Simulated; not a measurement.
## Magnetic state of Mn3PdN from several starts

Wanted: the moments of Mn3PdN and the energy of each order that was tried.

Method: PBEsol; plane-wave spin-polarised DFT, collinear, default PAW files, self-consistent single point.

This is a report of a sequence of runs, with most program output left out.

In doubt: warnings of the run leave room for a lower electronic state (steps 2, 4, 5), so energies may not be the lowest and differences between runs may mislead.

### Step 1. Set-up

The structure is cubic, space group Pm-3m (No. 221). The conventional cell has a = 3.979 Å, b = 3.979 Å, c = 3.979 Å, α = 90.00°, β = 90.00°, γ = 90.00°. Mn has 2 N at 1.99 Å nearest. Nearest to Pd lie 12 Mn at 2.81 Å. Nearest to N lie 6 Mn at 1.99 Å. Farther neighbours and most contacts between anions are not listed.

### Step 2. Start 1: ferro +++

A self-consistent run from these starting moments shows which magnetic state they lead to.

All moments start parallel, the simplest order.

input.yaml reads:

```yaml
crystal:
  lattice:
    - [3.979, 0.0, 0.0]
    - [0.0, 3.979, 0.0]
    - [0.0, 0.0, 3.979]
  atoms:
    - { symbol: Mn, position: [0.0, 0.5, 0.5], spin: 3.5 }
    - { symbol: Mn, position: [0.5, 0.0, 0.5], spin: 3.5 }
    - { symbol: Mn, position: [0.5, 0.5, 0.0], spin: 3.5 }
    - { symbol: Pd, position: [0.0, 0.0, 0.0] }
    - { symbol: "N", position: [0.5, 0.5, 0.5] }
magnetization:
  spin_polarized: true
kpoints:
  mp_grid: { grid: [8, 8, 8] }
hamiltonian:
  xc: pbesol
scf:
  occupations: { method: fermi_dirac, width: 0.15 }
checkpoint:
  write: ground.run
  compress: false
  write_wavefunctions: false
  write_every: 100000
output:
  write_density: true
  write_potential: true
  elf: true
  volumetric_format: npy
```

Command:

```sh
> dft run input.yaml --threads 4 --pin off --max-ram 8192MiB --backend cpu --events-out ev --progress --plain --runs-dir out
```

Elapsed: 7 s, on 4 threads of Arm Neoverse V1, shared host; peak memory 0.53 GiB; 25 s of CPU time.

Site moment by atom:

| atom | site moment (μB) |
| --- | --- |
| Mn1 | 2.76 |
| Mn2 | 2.76 |
| Mn3 | 2.76 |
| Pd4 | 0.37 |
| N5 | -0.10 |

The run ends ferromagnetic, with moments up to 2.76 μB.

Spin density in the ac plane at fractional y = 0.500, with atoms of Mn and N within 0.2 Å of it.

Ten even steps from '0' (-0.1 e/Å³) to '9' (5.7 e/Å³), each cell a mean:
```
00000256410000
00000112100000
00000000000000
00000000000000
11000000000001
63100000000014
95100000000026
74100000000015
21000000000012
00000000000000
00000000000000
00000011100000
00000145310000
00000279610000
```
Columns run along a (4.0 Å), rows up along c (4.0 Å). Atoms in or near the plane, at fractional coordinates: Mn at (0.00, 0.50), Mn at (0.50, 0.00), N at (0.50, 0.50).

Valence density in the ac plane at fractional y = 0.500, with atoms of Mn and N within 0.2 Å of it. It is the smooth field of the valence electrons, not physical close to the nuclei.

Values in e/Å³, 14 rows by 14 columns, each cell a mean:
```
 0  0  0  0  1  5 13 18 11  3  1  0  0  0
 0  0  0  0  0  2  5  6  4  1  0  0  0  0
 0  0  0  0  0  1  1  1  1  0  0  0  0  0
 1  1  0  0  0  0  1  1  1  0  0  0  0  1
 4  2  1  0  0  1  1  2  1  1  0  0  1  3
15  9  2  1  1  2  3  3  2  1  1  1  4 11
25 15  4  1  1  2  3  4  3  2  1  1  6 18
18 11  3  1  1  2  3  3  3  1  1  1  5 13
 7  4  1  0  1  1  2  2  2  1  0  1  2  5
 1  1  0  0  0  1  1  1  1  0  0  0  0  1
 0  0  0  0  0  0  1  1  1  0  0  0  0  0
 0  0  0  0  0  1  3  4  2  1  0  0  0  0
 0  0  0  0  1  4 11 15  9  2  1  0  0  0
 0  0  0  0  1  7 18 25 15  4  1  0  0  0
```
Columns run along a (4.0 Å), rows up along c (4.0 Å). Atoms in or near the plane, at fractional coordinates: Mn at (0.00, 0.50), Mn at (0.50, 0.00), N at (0.50, 0.50).

ELF in the ac plane at fractional y = 0.500, with atoms of Mn and N within 0.2 Å of it. It is the smooth field of the valence electrons, not physical close to the nuclei.

Ten even steps from '_' (0.11) to '@' (0.88), each cell a mean:
```
::::..__..++%%@@##==____..::
......____::++**==::____....
____________......__________
..______..--====--::..______
==--..__==##%%%%%%**::__::==
%%##--..++%%**==##%%--..==##
@@%%==..**%%--__==%%==..**@@
@@##--..++%%++--**%%==..++%%
**++..__==%%%%%%%%##--__::++
....____::==++**++==..____..
____________......__________
......____..--==--..____....
::::..__..++##%%##--____..::
::::..__..**@@@@%%==..__..::
```
Columns run along a (4.0 Å), rows up along c (4.0 Å). Atoms in or near the plane, at fractional coordinates: Mn at (0.00, 0.50), Mn at (0.50, 0.00), N at (0.50, 0.50).

### Step 3. Order 2, typed as ferri ++−

Opposed moments come next; the k mesh has the same density, so that energies compare.

input.yaml, the sections that differ from step 2:

```yaml
crystal:
  lattice:
    - [3.979, 0.0, 0.0]
    - [0.0, 3.979, 0.0]
    - [0.0, 0.0, 3.979]
  atoms:
    - { symbol: Mn, position: [0.0, 0.5, 0.5], spin: 3.5 }
    - { symbol: Mn, position: [0.5, 0.0, 0.5], spin: 3.5 }
    - { symbol: Mn, position: [0.5, 0.5, 0.0], spin: -3.5 }
    - { symbol: Pd, position: [0.0, 0.0, 0.0] }
    - { symbol: "N", position: [0.5, 0.5, 0.5] }
# magnetization, kpoints, hamiltonian, scf, checkpoint: as in step 2
# output: removed
```

Run time: 11 s. Hardware: 4 threads; peak memory 0.67 GiB; 43 s of CPU time.

Site moment by atom:

| atom | site moment (μB) |
| --- | --- |
| Mn1 | 2.76 |
| Mn2 | 2.76 |
| Mn3 | -2.83 |
| Pd4 | 0.11 |
| N5 | -0.01 |

The run ends ferrimagnetic, with moments up to 2.83 μB, 67.6 meV an atom below the first run in free energy.

### Step 4. Start 3: antiferro q=(0,1/2,1/2) +−+−+−

Wavevectors q are in fractions of the reciprocal vectors of the first cell as typed.

The cell is doubled to 10 atoms to hold this order.

input.yaml, the sections that differ from step 3:

```yaml
crystal:
  lattice:
    - [3.979, 0.0, 0.0]
    - [0.0, 7.958, 0.0]
    - [0.0, 3.979, 3.979]
  atoms:
    - { symbol: Mn, position: [0.0, 0.0, 0.5], spin: 3.5 }
    - { symbol: Mn, position: [0.0, 0.5, 0.5], spin: -3.5 }
    - { symbol: Mn, position: [0.5, 0.75, 0.5], spin: 3.5 }
    - { symbol: Mn, position: [0.5, 0.25, 0.5], spin: -3.5 }
    - { symbol: Mn, position: [0.5, 0.25, 0.0], spin: 3.5 }
    - { symbol: Mn, position: [0.5, 0.75, 0.0], spin: -3.5 }
    - { symbol: Pd, position: [0.0, 0.0, 0.0] }
    - { symbol: Pd, position: [0.0, 0.5, 0.0] }
    - { symbol: "N", position: [0.5, 0.0, 0.5] }
    - { symbol: "N", position: [0.5, 0.5, 0.5] }
kpoints:
  mp_grid: { grid: [8, 4, 8] }
# magnetization, hamiltonian, scf, checkpoint: as in step 3
```

Wall time 48 s (4 threads); peak memory 1.2 GiB; 3.1 min of CPU time.

Site moment by atom:

| atom | site moment (μB) |
| --- | --- |
| Mn1 | 2.85 |
| Mn2 | -2.85 |
| Mn3 | 2.69 |
| Mn4 | -2.69 |
| Mn5 | 2.69 |
| Mn6 | -2.69 |
| Pd7 | -0.03 |
| Pd8 | 0.03 |
| N9 | -0.02 |
| N10 | 0.02 |

The run ends antiferromagnetic, with moments up to 2.85 μB, 48.5 meV an atom below the first run in free energy.

### Step 5. Start 4: antiferro q=(0,0,1/2) +−+−+−

The density is converged from the given moments; the state reached depends on that start.

This order needs a doubled cell of 10 atoms.

This run holds the same structure in another cell (b 7.958 → 3.979 Å, c 5.627 → 7.958 Å, α 45.0 → 90.0°).

input.yaml, the sections that differ from step 4:

```yaml
crystal:
  lattice:
    - [3.979, 0.0, 0.0]
    - [0.0, 3.979, 0.0]
    - [0.0, 0.0, 7.958]
  atoms:
    - { symbol: Mn, position: [0.0, 0.5, 0.25], spin: 3.5 }
    - { symbol: Mn, position: [0.0, 0.5, 0.75], spin: -3.5 }
    - { symbol: Mn, position: [0.5, 0.0, 0.25], spin: 3.5 }
    - { symbol: Mn, position: [0.5, 0.0, 0.75], spin: -3.5 }
    - { symbol: Mn, position: [0.5, 0.5, 0.0], spin: 3.5 }
    - { symbol: Mn, position: [0.5, 0.5, 0.5], spin: -3.5 }
    - { symbol: Pd, position: [0.0, 0.0, 0.0] }
    - { symbol: Pd, position: [0.0, 0.0, 0.5] }
    - { symbol: "N", position: [0.5, 0.5, 0.25] }
    - { symbol: "N", position: [0.5, 0.5, 0.75] }
kpoints:
  mp_grid: { grid: [8, 8, 4] }
# magnetization, hamiltonian, scf, checkpoint: as in step 4
```

Elapsed: 32 s, on 4 threads; peak memory 0.98 GiB.

The run ends antiferromagnetic, with moments up to 2.87 μB, 42.7 meV an atom below the first run in free energy.

### Step 6. Start 5: antiferro q=(0,0,1/2) +−−++−

This order needs a doubled cell of 10 atoms.

input.yaml, as its differences from that of step 5:

```diff
@@ -8,4 +8,4 @@
     - { symbol: Mn, position: [0.0, 0.5, 0.75], spin: -3.5 }
-    - { symbol: Mn, position: [0.5, 0.0, 0.25], spin: 3.5 }
-    - { symbol: Mn, position: [0.5, 0.0, 0.75], spin: -3.5 }
+    - { symbol: Mn, position: [0.5, 0.0, 0.25], spin: -3.5 }
+    - { symbol: Mn, position: [0.5, 0.0, 0.75], spin: 3.5 }
     - { symbol: Mn, position: [0.5, 0.5, 0.0], spin: 3.5 }
```

Run time: 30 s. Hardware: 4 threads; peak memory 0.98 GiB.

The run ends antiferromagnetic, with moments up to 2.82 μB, 82.6 meV an atom below the first run in free energy.

### Step 7. The states side by side

Lowest of the starts tried; no proof of the ground state. Ranking, by row:

| typed order | final state | order kept | energy over the lowest (meV an atom) | energy (meV a magnetic atom) | largest moment (μB) | net moment (μB a cell) | atoms |
| --- | --- | --- | --- | --- | --- | --- | --- |
| antiferro q=(0,0,1/2) +--++- | antiferromagnetic | yes | 0 | 0 | 2.815 | 0 | 10 |
| ferri ++- | ferrimagnetic | yes | 15.02 | 25.03 | 2.83 | 3.163 | 5 |
| antiferro q=(0,1/2,1/2) +-+-+- | antiferromagnetic | yes | 34.16 | 56.93 | 2.849 | 0 | 10 |
| antiferro q=(0,0,1/2) +-+-+- | antiferromagnetic | yes | 39.89 | 66.49 | 2.865 | 0 | 10 |
| ferro +++ | ferromagnetic | yes | 82.64 | 137.7 | 2.757 | 9.707 | 5 |

### Step 8. Against a Heisenberg model

Couplings from a run on the lowest state (constrained moments), the nearest shells, then any above a tenth of the largest J:

| pair | distance (Å) | mean J (meV) | range within the shell (meV) |
| --- | --- | --- | --- |
| Mn–Mn | 2.81 | -8.33 | 4.8 |
| Mn–Mn | 3.98 | 3.80 | 4.8 |
| Mn–Mn | 4.87 | 0.640 | 0.45 |
| Mn–Mn | 5.63 | -0.746 | 10.0 |
| Mn–Mn | 6.29 | 0.627 | 1.1 |

With E = −Σ J e·e over ordered pairs, summed pair by pair out to 6.89 Å, the orders cost (meV a magnetic atom):

| typed order | self-consistent | from the couplings |
| --- | --- | --- |
| antiferro q=(0,0,1/2) +--++- | 0.0 | 0.0 |
| ferri ++- | 25.0 | -3.5 |
| antiferro q=(0,1/2,1/2) +-+-+- | 56.9 | 36.5 |
| antiferro q=(0,0,1/2) +-+-+- | 66.5 | 34.4 |
| ferro +++ | 137.7 | 72.0 |

### Step 9. Outcome

```json
{
  "lowest state found": "antiferromagnetic (typed antiferro q=(0,0,1/2) +−−++−)",
  "largest site moment in that state": "2.82 μB",
  "net moment a cell in that state": "0 μB",
  "next state": "ferrimagnetic, 25.0 meV a magnetic atom higher"
}
```

In words: Of the runs that finished, the antiferromagnetic state from the start «antiferro q=(0,0,1/2) +−−++−» lies lowest, with moments up to 2.82 μB, 25 meV a magnetic atom below the next, a ferrimagnetic state. A coupling run on the lowest state with moments reads a negative rotation (-361 meV a cell at q = (0.00, -0.50, 0.00) of its cell, a point of a coarse mesh), so another order, collinear or not, may lie lower; for orders in the ranking the self-consistent energies outweigh this reading. The couplings rank the orders otherwise than the self-consistent runs; why was not tested.

**Limits.** Only free energies at a smearing of 0.15 eV are compared; with states at the Fermi level the differences shift at zero width. Only 5 distinct end states were reached, which is no proof of the ground state: further patterns and wavevectors are not in the ranking. The cell is a database entry; whether it is the phase that this substance takes at low temperature was not checked, so the results belong to this structure alone.

[Logs and program files are shortened in this print: banners, set-up blocks, solver, clock and traceback lines can be left out without a mark of their own.]

[Logs are printed without paths, hosts, clocks, repeated set-up lines and the standing remarks that a program may print on its own settings, such as how far it seeks lower states.]

[Hosts, paths, dates, database ids (printed as entryN), source tags and the programs' standing remarks are cut or masked in the printed files.]

[Where a cell is said to come from a database of computed structures, the database is the Materials Project.]
